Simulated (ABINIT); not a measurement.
Planning a run of ABINIT 10.8.3 on RbHO (P2_1/m). The input:

```
acell 3*1.0 Angstrom
rprim 
  4.172359117500 0.000000000000 0.000000000000
  0.000000000000 4.156202050000 0.000000000000
  -1.455681873500 0.000000000000 5.771725941300
ntypat 3
znucl 37 1 8
natom 6
typat 1 1 2 2 3 3
xred 
  0.173336760000 0.250000000000 0.288281310000
  0.826663240000 0.750000000000 0.711718690000
  0.477848900000 0.250000000000 0.922349690000
  0.522151100000 0.750000000000 0.077650310000
  0.329041530000 0.250000000000 0.769892590000
  0.670958470000 0.750000000000 0.230107410000
pp_dirpath "pseudos"
pseudos "Rb.upf, H.upf, O.upf"
ecut 36
ngkpt 2 2 2
nshiftk 1
shiftk 0 0 0
kptopt 1
chksymbreak 0
istwfk *1
occopt 1
irdwfk 1
optdriver 4
nband 82
gwcalctyp 10
ecutsigx 36
symsigma 1
nkptgw 8
kptgw 
  0.0000000000 0.0000000000 0.0000000000
  0.5000000000 0.0000000000 0.0000000000
  0.0000000000 0.5000000000 0.0000000000
  0.5000000000 0.5000000000 0.0000000000
  0.0000000000 0.0000000000 0.5000000000
  0.5000000000 0.0000000000 0.5000000000
  0.0000000000 0.5000000000 0.5000000000
  0.5000000000 0.5000000000 0.5000000000
bdgw 
  5 22
  5 22
  5 22
  5 22
  5 22
  5 22
  5 22
  5 22
ecuteps 3.9
irdscr 1
ppmodel 1
irdqps 1
indata_prefix "in"
outdata_prefix "out"
tmpdata_prefix "tmp"
```

```sh
OMP_NUM_THREADS=1 mpirun -n 4 abinit run.abi > log
```

Q: How long will it take on 4 MPI ranks of Arm Neoverse V1, shared host, and how much memory?

It took 88 s; on shared hardware allow 44 s to 2.9 min. Peak host memory was 1.8 GiB.

[Paths, hosts, dates, memory and timing lines, banners, echoed tables and standing remarks are left out of the program output.]

[Logs are printed without paths, hosts, clocks, repeated set-up lines and the standing remarks that a program may print on its own settings, such as how far it seeks lower states.]

[Runs of the session that timed out or met a known fault of the program may be left out.]

[Hosts, paths, dates, database ids (printed as entryN), source tags and the programs' standing remarks are cut or masked in the printed files.]

[G0W0 gaps are taken among the corrected bands and points alone; a level outside them can change the order at an edge.]

[Where the unnamed code stands beside ABINIT at settings called matched, ABINIT's density can come from a denser mesh and the files from another edition; pairs whose starting gaps differed by over 0.03 eV were left out, so agreement reads better than it is.]
